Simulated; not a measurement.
# Ru_Al (0) in a 80-atom cell of Al2O3 (R-3c), part 2 of 2

One charge state (0) of a substitutional impurity in Al2O3 (R-3c), run in a cell of 80 host atoms with 1 Al taken out and 1 Ru put in.

Plane-wave PAW DFT, PBEsol; relaxation and single points of a defect supercell.

So far: The starting structure; Relaxing the atoms, PBEsol.

## 3. Levels and charges at this geometry

Level of this step: plane-wave PAW DFT, PBEsol; single point of a neutral defect supercell on the structure relaxed with PBEsol; PAW set soft_1.

The relaxed structure is kept and the sampling changed to a 2×2×2 shifted mesh. This run also reports how far each state near the gap is spread, and the spin density at the nuclei.

The sampling is now a 2×2×2 shifted mesh.

Contents of q0_M1.point/input.yaml:

```yaml
crystal:
  checkpoint: "../q0_M1.relax.run"
  host: checkpoint
basis:
  ecutwfc: 420
  xc_grid: 2
hamiltonian:
  xc: pbesol
  pseudopotentials: { kind: paw, paw: { folder: soft_1 }, xc_functional: pbe }
kpoints:
  mp_grid: { grid: [2, 2, 2], shift: [0.5, 0.5, 0.5] }
magnetization:
  spin_polarized: true
  initial_magnetization: 1
  spin_locking: { lock_magnetization: hard }
scf:
  occupations: { method: fermi_dirac, width: 0.01 }
  max_iter: 60
output:
  forces: true
  eigenvalues: true
  charged_corrections:
    epsilon: [3.29, 3.29, 3.26]
    static_epsilon: [9.66, 9.66, 11.75]
    defect_position: [0.426023, 0.426023, 0.426023]
  eigenstates: { localisation: true }
  populations: true
  efg: {}
checkpoint:
  read: "../q0_M1.relax.run"
  write: "../q0_M1.point.run"
  compress: false
  write_wavefunctions: false
  write_every: 100000
```

The run is started by

```
$ dft run input.yaml --threads 4 --pin off --max-ram 15073MiB --backend cpu --events-out ev --progress --plain --runs-dir out
```

Numbers of over 12 decimals in the logs are rounded to 6 here.

Output:

```text
[...]
crystal.checkpoint: the structure is that of <dir>, a `relax` run, at its step 5: its result, under pbesol at a charge of 0 e; 80 atoms read, 1 with a starting moment; crystal.structure_sha256 for this input is
Ru: output.efg is read without spin–orbit coupling, which moves field gradients at and beside such atoms by some per cent and up to a factor of two; PAW files take it under magnetization.noncollinear and magnetization.spin_orbit
[...]
Crystal: 80 atoms, lattice volume = 684.717 Å³
Basis set: ecut = 420 eV, 13355 PW (Γ), exchange–correlation on 144×144×144 points (8 copies of the dense FFT grid, shifted against one another)
Bands: 279, of which v1, the nominal top of the filled ones, is band 199 counted from 1 (198 counted from 0)
Symmetry: 1 space group operations
[...]
k-points: 4 of 8 (time reversal used)
[...]
Stability of the state it starts from, as read at its close in the collinear treatment: not read negative (Ritz values of 1 − χ₀K, real part plus size of imaginary part, from 0.70 to 1.4, by its mixing steps under no symmetry); [...]
Starting moments: Σ|m| = 1 μB on 1 of 80 sites; this step starts from the density that it was given
[...]
iter 1 solved again at ethr=1.84e-7 eV; its pass at ethr=3.10e-3 eV (dr2=7.32e-4 eV) is discarded
[...]
SCF iter   6: F=-49116.047420 eV  HF=-49116.047420 eV  |F-HF|=2.76e-8  |Δ(HF+E_count)|=   1.32e-7  Δρ=1.97e-6 (↑1.97e-6 ↓1.83e-6)  dr2=7.23e-8  dr2_m=2.45e-10  M=1.000 μB ∫|m|=1.065 μB  ethr=2.52e-11  ⟨swp⟩=10.5  Hψ=9158  notcnv=0
SCF 1 converged in 6 iterations: F = -49116.047420 eV  dr2 = 7.23e-8
[...]
SCF converged after 6 iterations
[...]
Magnetization: 1.0000 μB (199.0000 up, 198.0000 down)
Absolute magnetization: 1.0692 μB (∫|ρ↑−ρ↓|, with the PAW one-centre terms)
[...]
Per-site moments (μB) at R_I (Å): [(0.000318456, 0.760812), (0.580169, 0.826188), (2.9912331743067564e-5, 0.767312), [... 77 left out ...]
Free energy (F): -49116.047420 eV
[...]
Internal energy: -49116.047416 eV  (E = F + TS)
E sigma→0 (E₀):  -49116.047418 eV
Entropy (-TS):   -0.000004 eV (-0.000 meV/atom)
Fermi energy:    10.460351 (↑ 11.583707, ↓ 10.460351) eV
[...]
--- Forces (eV/Å), atoms counted from 1 ---
  atom   1  Al    -0.00098530    -0.00055261     0.00759621
  atom   2  Ru     0.00306121    -0.00028687    -0.03178161
  [... 15 atoms left out ...]
  atom  18  O      0.00298061     0.00248661    -0.00242631
  [... 1 atom left out ...]
  atom  20  O     -0.01310881     0.01097366     0.01889663
  [... 4 atoms left out ...]
  atom  25  O      0.00161779    -0.00429293    -0.00212635
  atom  26  O      0.01194104     0.00644962     0.01993709
  [... 6 atoms left out ...]
  atom  33  Al     0.00391416     0.00285344     0.00246825
  [... 13 atoms left out ...]
  atom  47  O     -0.00697415     0.00136111    -0.00103690
  [... 1 atom left out ...]
  atom  49  O     -0.00152077    -0.01372851     0.01840137
  [... 13 atoms left out ...]
  atom  63  Al     0.00029445    -0.00700569     0.00405045
  [... 17 atoms left out ...]
  max |Σ_I F_I| component: 4.34e-5 eV/Å
--- PAW observables at the nuclei: V_zz in 10²¹ V/m², potentials from the cell's mean, atoms counted from 1 ---
  atom   1  Al V_zz =    +1.248727   η = 0.0004   by run symmetry: allowed
            electrostatic potential = -1231.556301 V   contact ρ = 10081.835024 e/Å³   contact ρ_s (e/Å³): all electrons +0.029209, valence +0.029085
  atom   2  Ru V_zz =   +21.557732   η = 0.0056   by run symmetry: allowed
[...]
atom  18  O  V_zz =    -4.736444   η = 0.6534   by run symmetry: allowed
[...]
atom  20  O  V_zz =    +4.840140   η = 0.8012   by run symmetry: allowed
[...]
atom  25  O  V_zz =    -4.735837   η = 0.6549   by run symmetry: allowed
[...]
atom  26  O  V_zz =    +4.839226   η = 0.8024   by run symmetry: allowed
[...]
atom  33  Al V_zz =    -0.426070   η = 0.3028   by run symmetry: allowed
[...]
atom  47  O  V_zz =    -4.739670   η = 0.6533   by run symmetry: allowed
[...]
atom  49  O  V_zz =    +4.839432   η = 0.8042   by run symmetry: allowed
[...]
atom  63  Al V_zz =    -0.426772   η = 0.3053   by run symmetry: allowed
[...]
--- Band table (eV; the first three rows and the last of 8) ---
[...]
[... further k-points left out ...]
--- Löwdin populations: 80 sites ---
  site symbol       q [e]    m [muB]
     0     Al      1.7677     0.0037
     1     Ru     14.9172     0.8225
  [... 15 atoms left out ...]
    17      O      6.7146     0.0201
  [... 1 atom left out ...]
    19      O      6.7198     0.0278
  [... 4 atoms left out ...]
    24      O      6.7146     0.0200
    25      O      6.7197     0.0280
  [... 6 atoms left out ...]
    32     Al      1.7614     0.0007
  [... 13 atoms left out ...]
    46      O      6.7147     0.0199
  [... 1 atom left out ...]
    48      O      6.7198     0.0277
  [... 13 atoms left out ...]
    62     Al      1.7614     0.0008
  [... 17 atoms left out ...]
  spilling = 0.007686 (of n_electrons = 397.000000)
```

Run time: 1.9 min. Hardware: 4 threads of Arm Neoverse V2, shared host; peak memory 4.1 GiB; 7.4 min of CPU time.

Under PBEsol at a 2×2×2 shifted mesh the largest force component on this structure is 0.03 eV/Å.

From eigenstates.tsv, first k-point; energies on the run's zero. The participation number counts the atoms that a state is spread over, of 80; bands count from 0.

```tsv
spin	band	energy (eV)	occupation	participation	largest share on	share
down	192	7.532	1.00	45.8	O78	0.04
down	193	7.558	1.00	46.6	O65	0.03
down	194	7.724	1.00	47.1	O80	0.04
down	195	7.727	1.00	49.9	O37	0.03
down	196	10.335	1.00	2.0	Ru2	0.70
down	197	10.347	1.00	2.0	Ru2	0.70
down	198	10.565	0.00	2.0	Ru2	0.69
down	199	13.403	0.00	2.6	Ru2	0.60
down	200	13.412	0.00	2.6	Ru2	0.60
down	201	14.175	0.00	79.2	Al1	0.01
down	202	15.647	0.00	78.2	Al1	0.02
up	193	7.553	1.00	47.7	O65	0.03
up	194	7.718	1.00	47.8	O80	0.04
up	195	7.723	1.00	49.9	O37	0.03
up	196	9.437	1.00	2.4	Ru2	0.64
up	197	10.044	1.00	2.1	Ru2	0.69
up	198	10.058	1.00	2.1	Ru2	0.69
up	199	13.124	0.00	2.7	Ru2	0.59
up	200	13.133	0.00	2.7	Ru2	0.59
up	201	14.168	0.00	79.2	Al1	0.01
up	202	15.639	0.00	78.2	Al1	0.02
up	203	16.675	0.00	67.1	Al1	0.02
```

Under PBEsol at the first k-point of a 2×2×2 shifted mesh, the highest filled state is spin down, spread over 2 of 80 atoms, and the lowest empty one, 0.22 eV above it, is spin down, spread over 2 of 80 atoms.

Löwdin populations of the atoms near the centre, and their excess over far atoms of the same element, which can also hold differences between inequivalent host sites (the log counts sites from 0):

```tsv
atom	distance from the centre (Å)	electrons	excess
Ru2	0.05	14.917	-
O26	1.98	6.720	-0.054
O20	1.98	6.720	-0.054
O49	1.99	6.720	-0.054
O25	2.06	6.715	-0.059
O47	2.06	6.715	-0.059
O18	2.07	6.715	-0.059
Al1	2.71	1.768	0.023
```

The largest moments in the atoms' spheres: Ru2 0.58, O26 0.02, O20 0.02, O49 0.02, O18 0.02, O25 0.02 μB.

Contact couplings A = (2/3) μ0 ge μB gN μN ρs / (2S h), for each element's most abundant magnetic isotope:

```tsv
atom	isotope	distance from the centre (Å)	contact spin density (e/Å³)	A (MHz)
Ru2	101Ru	0.05	-1.47	50.2
Al63	27Al	2.81	0.0426	7.4
Al53	27Al	2.82	0.0425	7.3
Al33	27Al	2.81	0.0422	7.3
Al1	27Al	2.71	0.0292	5.0
Al34	27Al	3.52	0.0212	3.7
Al64	27Al	3.52	0.0211	3.7
Al54	27Al	3.53	0.0209	3.6
O26	17O	1.98	0.0237	-2.1
O20	17O	1.98	0.0235	-2.1
```

## 4. Summary of results

| Quantity | Value |
| --- | --- |
| charge | 0 |
| total moment | 1.00 μB, locked in the input |
| energy gained in the first finished relaxation of this state as set up | 3.01 eV, from the randomly displaced start |
| largest displacement from the ideal sites | 0.12 Å |
| neighbours of Ru2 | O 2.00, O 2.00, O 2.00, O 2.03, O 2.03, O 2.03 Å |
| move of Ru2 off its site | 0.05 Å |
| highest filled state at the first k-point | spin down, spread over 2 of 80 atoms |
| lowest empty state at the first k-point | 0.22 eV above it, spin down, spread over 2 of 80 atoms |
| largest moment in an atom's sphere | 0.58 μB on Ru2 |
| largest contact hyperfine coupling | 50 MHz (101Ru, Ru2) |

At charge 0 the cell relaxes by 3.01 eV from its start (a figure that depends in part on that start) in its first finished relaxation; after the last one (PBEsol) atoms stand up to 0.12 Å from the ideal sites; at the first k-point the highest filled state is spread over 2 of 80 atoms and the lowest empty one lies 0.22 eV above it. place-levels (PBEsol) holds charge 0 at 1 μB (lowest), 3 μB (1.96 eV over the lowest) and 5 μB (3.09 eV over the lowest), and puts (+1/0) at 1.93 eV and (0/−1) at 3.36 eV above the valence top, with a gap of 6.04 eV. The energy fell by 3.008 eV from the randomly displaced start; against the sites as typed, O20 ends farthest off, by 0.12 Å, once the mean shift is taken out. Keep in mind: PBEsol makes the gap too small and tends to spread out bound carriers; spin–orbit coupling, which can matter with heavy atoms, is left out.

[Logs are printed without paths, hosts, clocks, repeated set-up lines and the standing remarks that a program may print on its own settings, such as how far it seeks lower states.]

[Hosts, paths, dates, database ids (printed as entryN), source tags and the programs' standing remarks are cut or masked in the printed files.]

[A defect's name tells the site on which it was built; relaxed atoms can leave that site.]

[For some hosts the program warned that the k-mesh of the response run may be too coarse for force constants and the static dielectric constant; such warnings are not shown here.]
